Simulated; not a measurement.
## Ta3N5 (Cmcm): band gap by G0W0 on r2SCAN

Wanted: the gap of Ta3N5 (Cmcm) with a many-body correction, and the time that it takes.

Method: r2SCAN, then G0W0 on it, plane waves, PAW.

Most raw output is cut from this account.

## 1. Starting point

Symmetry: Cmcm, No. 63, orthorhombic system. Conventional cell: a = 3.886 Å, b = 10.212 Å, c = 10.262 Å, α = 90.00°, β = 90.00°, γ = 90.00°. Nearest to Ta lie 6 N at 2.04 to 2.14 Å. Nearest to Ta lie 6 N at 1.96 to 2.24 Å. N has 4 Ta at 2.06 to 2.22 Å nearest. Nearest to N lie 3 Ta at 1.96 to 2.04 Å. Nearest to N lie 4 Ta at 2.03 to 2.24 Å. Farther neighbours and most contacts between anions are not listed.

Coordinates:

```
Ta N
1.0
     1.94310   -5.10590    0.00000
     1.94310    5.10590    0.00000
     0.00000    0.00000   10.26240
Ta N
6 10
Direct
  0.80290 0.19710 0.25000
  0.19710 0.80290 0.75000
  0.86545 0.13455 0.55906
  0.13455 0.86545 0.05906
  0.13455 0.86545 0.44094
  0.86545 0.13455 0.94094
  0.23678 0.76322 0.25000
  0.76322 0.23678 0.75000
  0.95299 0.04701 0.11949
  0.04701 0.95299 0.61949
  0.04701 0.95299 0.88051
  0.95299 0.04701 0.38051
  0.69138 0.30862 0.07378
  0.30862 0.69138 0.57378
  0.30862 0.69138 0.92622
  0.69138 0.30862 0.42622
```

The cell and positions come from the Crystallography Open Database and are kept as given unless a step says otherwise. Spin-orbit coupling is left out unless a step names it. The default PAW set here is soft_2. Its files were made with PBE.

## 2. The r2SCAN band structure

Levels along a band path and on the mesh show where this functional puts the band edges.

This step: DFT, r2SCAN, plane waves, PAW.

input.yaml

```yaml
crystal:
  lattice:
    - [1.9431, -5.1059, 0.0]
    - [1.9431, 5.1059, 0.0]
    - [0.0, 0.0, 10.2624]
  atoms:
    - { symbol: Ta, position: [0.8029, 0.1971, 0.25] }
    - { symbol: Ta, position: [0.1971, 0.8029, 0.75] }
    - { symbol: Ta, position: [0.86545, 0.13455, 0.55906] }
    - { symbol: Ta, position: [0.13455, 0.86545, 0.05906] }
    - { symbol: Ta, position: [0.13455, 0.86545, 0.44094] }
    - { symbol: Ta, position: [0.86545, 0.13455, 0.94094] }
    - { symbol: "N", position: [0.23678, 0.76322, 0.25] }
    - { symbol: "N", position: [0.76322, 0.23678, 0.75] }
    - { symbol: "N", position: [0.95299, 0.04701, 0.11949] }
    - { symbol: "N", position: [0.04701, 0.95299, 0.61949] }
    - { symbol: "N", position: [0.04701, 0.95299, 0.88051] }
    - { symbol: "N", position: [0.95299, 0.04701, 0.38051] }
    - { symbol: "N", position: [0.69138, 0.30862, 0.07378] }
    - { symbol: "N", position: [0.30862, 0.69138, 0.57378] }
    - { symbol: "N", position: [0.30862, 0.69138, 0.92622] }
    - { symbol: "N", position: [0.69138, 0.30862, 0.42622] }
kpoints:
  mp_grid: { grid: [6, 6, 2] }
  band_path:
    path:
      - [[0.0, 0.0, 0.0], [-0.5, 0.5, 0.0], [-0.28620643, 0.71379357, 0.0]]
      - [[0.28620643, 0.28620643, 0.0], [0.0, 0.0, 0.0], [0.0, 0.0, 0.5], [0.28620643, 0.28620643, 0.5]]
      - [[-0.28620643, 0.71379357, 0.5], [-0.5, 0.5, 0.5], [-0.5, 0.5, 0.0]]
      - [[0.0, 0.0, 0.0], [0.0, 0.5, 0.0], [0.0, 0.5, 0.5], [0.0, 0.0, 0.5], [-0.5, 0.5, 0.5]]
    npoints: 10
hamiltonian:
  xc: r2scan
scf:
  occupations: { method: fermi_dirac, width: 0.02 }
  n_extra_bands: 9
output:
  eigenvalues: true
  write_density: true
  write_potential: true
  elf: true
  volumetric_format: npy
```

Launch:

```sh
$ dft run input.yaml --threads 3 --pin off --max-ram 92160MiB --backend cuda --events-out ev --progress --plain --runs-dir out --devices 1 --max-vram 13GiB
```

Elapsed: 13 s, on 1 × NVIDIA H100 80GB HBM3 (shared by 6 runs) with 3 threads of AMD EPYC 7R13 (Zen 3), shared host; peak memory 1.4 GiB; 17 s of CPU time.

Numbers from this step:

| Property | Result |
| --- | --- |
| filled bands | 64 |
| gap | 1.545 eV |
| valence top at | k = (0.143, 0.143, 0.000) |
| conduction bottom at | Y |
| least direct gap | 1.805 eV |

Over mesh and path the gap is 1.545 eV, from k = (0.143, 0.143, 0.000) to k = (-0.500, 0.500, 0.000). The least direct gap found is 1.805 eV, at k = (-0.250, 0.250, 0.000). On the 6×6×2 mesh alone the same run gives 1.592 eV, so that mesh misses an edge of r2SCAN: 1.592 − 1.545 = +0.047 eV.

Electronic bands along the path, in eV, zero at the top of the highest nominally filled band:

```tsv
point	band 61	band 62	band 63	band 64	band 65	band 66	band 67	band 68
Γ	-0.88	-0.59	-0.34	-0.05	1.77	2.07	2.46	2.80
halfway	-1.11	-0.75	-0.60	-0.16	1.65	2.37	2.67	2.69
Y	-1.03	-0.99	-0.85	-0.36	1.55	2.18	2.67	3.29
halfway	-0.88	-0.83	-0.82	-0.67	2.67	2.85	2.88	3.01
C0	-1.51	-1.17	-0.90	-0.52	2.16	2.64	2.70	3.10
jump to Σ0	-1.51	-1.17	-0.90	-0.52	2.16	2.64	2.70	3.10
halfway	-1.00	-0.73	-0.68	0.00	2.11	2.82	2.89	3.30
Γ	-0.88	-0.59	-0.34	-0.05	1.77	2.07	2.46	2.80
halfway	-0.77	-0.65	-0.43	-0.38	1.83	2.04	2.58	2.84
Z	-0.79	-0.79	-0.60	-0.60	1.94	1.94	2.84	2.84
halfway	-0.92	-0.92	-0.48	-0.48	2.63	2.63	3.23	3.23
A0	-1.22	-1.22	-1.04	-1.04	2.68	2.68	3.06	3.06
jump to E0	-1.22	-1.22	-1.04	-1.04	2.68	2.68	3.06	3.06
halfway	-1.00	-1.00	-0.67	-0.67	2.86	2.86	2.95	2.95
T	-1.26	-1.26	-0.66	-0.66	1.89	1.89	3.01	3.01
halfway	-1.24	-1.13	-0.76	-0.48	1.66	2.10	2.79	3.22
Y	-1.03	-0.99	-0.85	-0.36	1.55	2.18	2.67	3.29
jump to Γ	-0.88	-0.59	-0.34	-0.05	1.77	2.07	2.46	2.80
halfway	-0.97	-0.80	-0.66	-0.14	2.28	2.88	3.03	3.22
S	-1.13	-1.09	-0.61	-0.44	2.08	2.13	2.97	3.29
halfway	-0.98	-0.92	-0.62	-0.47	2.19	2.21	3.00	3.11
R	-0.81	-0.81	-0.57	-0.57	2.29	2.29	3.01	3.01
halfway	-0.99	-0.99	-0.47	-0.47	2.73	2.73	3.02	3.02
Z	-0.79	-0.79	-0.60	-0.60	1.94	1.94	2.84	2.84
halfway	-0.88	-0.88	-0.75	-0.75	1.97	1.97	3.04	3.04
T	-1.26	-1.26	-0.66	-0.66	1.89	1.89	3.01	3.01
```

Electrostatic potential energy in the bc plane of the conventional cell at fractional x = 0.000, with atoms of Ta and N within 0.2 Å of it. With pseudopotentials it is smooth inside the atoms' cores, unlike the true potential.

Ten even steps from '_' (-61 eV) to '@' (17 eV), each cell a mean:
```
%%%%##****##%%%%++==##@@@@@@@@@@@@@@@@@@@@@@##==..__::++%%
**==**%%%%@@@@**..__==%%@@@@@@@@@@@@@@@@@@%%##--____..++##
--__::##@@@@@@##==--**@@@@@@@@@@@@@@@@@@@@@@%%++--::==**##
++::==##########%%%%@@@@@@@@@@@@@@@@@@@@@@@@%%%%######%%%%
@@%%%%##++----++##@@@@@@@@@@@@@@@@@@@@@@@@##++##%%@@@@@@@@
@@@@%%**::____::**%%@@@@@@@@@@@@@@@@@@@@##::__--%%@@@@@@@@
@@@@%%**--____--**%%@@@@@@@@@@@@@@@@@@@@%%--::==%%@@@@@@@@
%%**####**==++**%%@@@@@@@@@@@@@@@@@@@@@@@@%%##%%%%%%%%@@@@
--..--##%%%%%%%%####%%@@@@@@@@@@@@@@@@@@@@@@%%##**++**%%%%
==..--##@@@@@@**::..++@@@@@@@@@@@@@@@@@@@@@@##==..__::**##
%%####%%%%%%%%**::..++@@@@@@@@@@@@@@@@@@@@@@##--____..++##
@@%%**++++**%%%%##**%%@@@@@@@@@@@@@@@@@@@@@@##++::..--**%%
%%##--____::**%%@@@@@@@@@@@@@@@@@@@@%%++==**%%##****##%%%%
##**--____::++%%@@@@@@@@@@@@@@@@@@@@##::__--%%@@%%%%##++++
**##++--::==##%%@@@@@@@@@@@@@@@@@@@@%%==--**%%@@@@%%==__..
##@@%%######%%@@@@@@@@@@@@@@@@@@@@@@@@@@%%%%######%%**----
@@@@@@@@@@%%****%%@@@@@@@@@@@@@@@@@@@@@@%%**==::==**%%%%%%
@@@@@@@@@@**....++@@@@@@@@@@@@@@@@@@@@@@##==______==##@@@@
@@@@@@@@@@**::::**@@@@@@@@@@@@@@@@@@@@@@##++..__..++##@@@@
@@@@@@%%%%%%##%%@@@@@@@@@@@@@@@@@@@@@@@@%%##++==++####**##
**%%##++++**%%@@@@@@@@@@@@@@@@@@@@@@@@######%%%%%%%%++..::
**##==....--**%%@@@@@@@@@@@@@@@@@@@@##::..==%%@@@@%%++..::
%%**--____..++%%@@@@@@@@@@@@@@@@@@@@##::..==%%%%%%%%######
%%##==::..==**%%@@@@@@@@@@@@@@@@@@@@@@##**%%%%##++==**##%%
```
Columns run along b (10.2 Å; values clipped at the 3rd and 97th percentile), rows up along c (10.3 Å), edges of the conventional cell, whose origin can differ from the input's. Atoms in or near the plane, at fractional coordinates: Ta at (0.20, 0.75), Ta at (0.80, 0.25), Ta at (0.13, 0.06), Ta at (0.87, 0.56), Ta at (0.87, 0.94), Ta at (0.13, 0.44), N at (0.76, 0.75), N at (0.24, 0.25), N at (0.05, 0.62), N at (0.95, 0.12), N at (0.95, 0.38), N at (0.05, 0.88), N at (0.31, 0.57), N at (0.69, 0.07) and more.

Valence density in the bc plane of the conventional cell at fractional x = 0.000, with atoms of Ta and N within 0.2 Å of it. It is the smooth field of the valence electrons, not physical close to the nuclei.

Ten even steps from '_' (0.0 e/Å³) to '@' (4.4 e/Å³), each cell a mean:
```
....::::::....::==++--..____________________..++@@@@%%--..
--++==::____..--##%%++..____________________..**@@%%@@==::
**%%##--..__..::++**--..______________________--##%%++::--
==**++::..............______________________..........__..
..::::::==####==..______________________..--==--..________
______::%%@@@@%%::______________________::**%%++::________
____..::##@@@@##..______________________::++##++..________
::----::::====::..________________________..::::..______..
**%%**--..__....----..________________________..----::..::
**##**::____..--####==..______________________==@@@@##--::
::--::....__..--####==..____________________..**@@%%@@==..
__..::====::....----::________________........==%%@@**::__
....**@@@@%%::______________________..==++--......::::....
::::##@@@@@@--______________________--##%%++::____..--++==
==::==##%%++..______________________::++**==..____..++%%%%
--..__..........______________________..::..........==****
__________::--==::________________________::**##**--..::..
________..--####==..______________________++@@%%@@++..____
________..--****--..______________________==@@@@@@==..____
..________..::::..______________________....==++--::::----
==....----::..______________________..::--::..____..++####
==::++@@@@##::______________________::**##++..____..==####
..::##@@%%@@--______________________--**##++..____..::----
__..==%%%%**::......________________..::--::....--==--....
```
Columns run along b (10.2 Å), rows up along c (10.3 Å), edges of the conventional cell, whose origin can differ from the input's. Atoms in or near the plane, at fractional coordinates: Ta at (0.20, 0.75), Ta at (0.80, 0.25), Ta at (0.13, 0.06), Ta at (0.87, 0.56), Ta at (0.87, 0.94), Ta at (0.13, 0.44), N at (0.76, 0.75), N at (0.24, 0.25), N at (0.05, 0.62), N at (0.95, 0.12), N at (0.95, 0.38), N at (0.05, 0.88), N at (0.31, 0.57), N at (0.69, 0.07) and more.

## 3. One-shot GW

G0W0 replaces the xc potential by a self-energy built once from the orbitals of the start. Levels are corrected in the window of bands that the input names, at points of the mesh.

This step: G0W0 on r2SCAN, plane waves, PAW.

input.yaml, the sections that differ from step 2:

```yaml
kpoints:
  mp_grid: { grid: [4, 4, 2] }
scf:
  occupations: { method: fixed }
gw:
  n_empty_bands: 1024
  ecut_chi: 170.0
  qp_bands: [v4, c4]
  qp_kpoints: band_edges
  screening: { model: contour_deformation }
# crystal, hamiltonian: as in step 2
# output: removed
```

Run time: 4.3 min. Hardware: 1 × NVIDIA H100 80GB HBM3 (shared by 6 runs) with 3 threads; peak memory 5.1 GiB.

This step gave:

```yaml
bands_summed: 1088
rpa_eps_infinity_on_this_mesh_eigenvalues: 8.950, 9.032, 10.41
plane_waves_in_the_screening_matrix: 1023
q_points_in_the_mesh: 32
g0w0_gap_over_the_corrected_points: 1.949 eV
k_of_the_valence_top: 0, 0, 0
k_of_the_conduction_bottom: -0.5, -0.5, 0
starting_gap_on_the_mesh: 1.593 eV
z_at_the_valence_top: 0.7606
z_at_the_conduction_bottom: 0.7874
least_direct_g0w0_gap_over_the_corrected_points: 2.174 eV
```

Over 13 of 14 irreducible mesh points the G0W0 gap is 1.949 eV, from k = Γ to k = (-0.500, -0.500, 0.000). The r2SCAN gap of this run on the mesh is 1.593 eV. The two states that bound the G0W0 gap lie that far apart at the start, so the correction of the gap is 1.949 − 1.593 = +0.356 eV. The start of this run differs from the step before in mesh (6×6×2 and 4×4×2).

Labels follow the order of the start: v1 is the top filled band, c1 the lowest empty one; levels that stay degenerate share a row, the window can cut a multiplet, doubted levels are not marked in this list, bands outside the window were not corrected, and the list may be a part of the corrected levels. The levels before and after the correction (eV, zero at the valence-band top of each column):

```tsv
	conduction bottom	valence top
Kohn-Sham	1.59	0.00
G0W0	1.95	0.00
```

```tsv
	level	occupation	energy (eV)
Kohn-Sham	Γ v3	2	-0.533
Kohn-Sham	Γ v2	2	-0.291
Kohn-Sham	Γ v1	2	0.000
Kohn-Sham	Γ c1	0	1.823
Kohn-Sham	Γ c2	0	2.116
Kohn-Sham	Γ c3	0	2.504
Kohn-Sham	(-0.5 -0.5 0) v3	2	-0.939
Kohn-Sham	(-0.5 -0.5 0) v2	2	-0.799
Kohn-Sham	(-0.5 -0.5 0) v1	2	-0.305
Kohn-Sham	(-0.5 -0.5 0) c1	0	1.593
Kohn-Sham	(-0.5 -0.5 0) c2	0	2.231
Kohn-Sham	(-0.5 -0.5 0) c3	0	2.720
G0W0	Γ v3	2	-0.565
G0W0	Γ v2	2	-0.305
G0W0	Γ v1	2	0.000
G0W0	Γ c1	0	2.205
G0W0	Γ c2	0	2.520
G0W0	Γ c3	0	2.918
G0W0	(-0.5 -0.5 0) v3	2	-0.947
G0W0	(-0.5 -0.5 0) v2	2	-0.863
G0W0	(-0.5 -0.5 0) v1	2	-0.329
G0W0	(-0.5 -0.5 0) c1	0	1.949
G0W0	(-0.5 -0.5 0) c2	0	2.631
G0W0	(-0.5 -0.5 0) c3	0	3.121
```

The parts of the quasiparticle energy for the two states that bound the G0W0 gap, in eV on the run's own scale (QP = start + Σx + Σc − Vxc, with Σc at the quasiparticle energy):

```tsv
edge	k	band	start	Σx	Σc	Vxc	Z	QP
valence top	Γ	64	11.714	−21.503	2.366	−19.057	0.761	11.634
conduction bottom	(-0.500, -0.500, 0.000)	65	13.308	−13.013	−4.756	−18.044	0.787	13.583
```

(Part 1 of 2 ends here.)

[Paths, hosts, dates, memory and timing lines, banners, echoed tables and standing remarks are left out of the program output.]

[Logs are printed without paths, hosts, clocks, repeated set-up lines and the standing remarks that a program may print on its own settings, such as how far it seeks lower states.]

[Runs of the session that timed out or met a known fault of the program may be left out.]

[Cells called generated may have been cut or substituted from an entry of the Crystallography Open Database or the Materials Project.]

[Hosts, paths, dates, database ids (printed as entryN), source tags and the programs' standing remarks are cut or masked in the printed files.]

[Where an RPA ε∞ is given, it is that of the G0W0 mesh and is not shown converged in it. Names of k-points follow the symmetry that the program found, which can be lower than the space group named. Band edges on a path are those of the sampled points; other points can move an edge, and change direct to indirect where valleys lie close.]

[Hybrid gaps are those of their k-mesh and are not shown converged in it.]
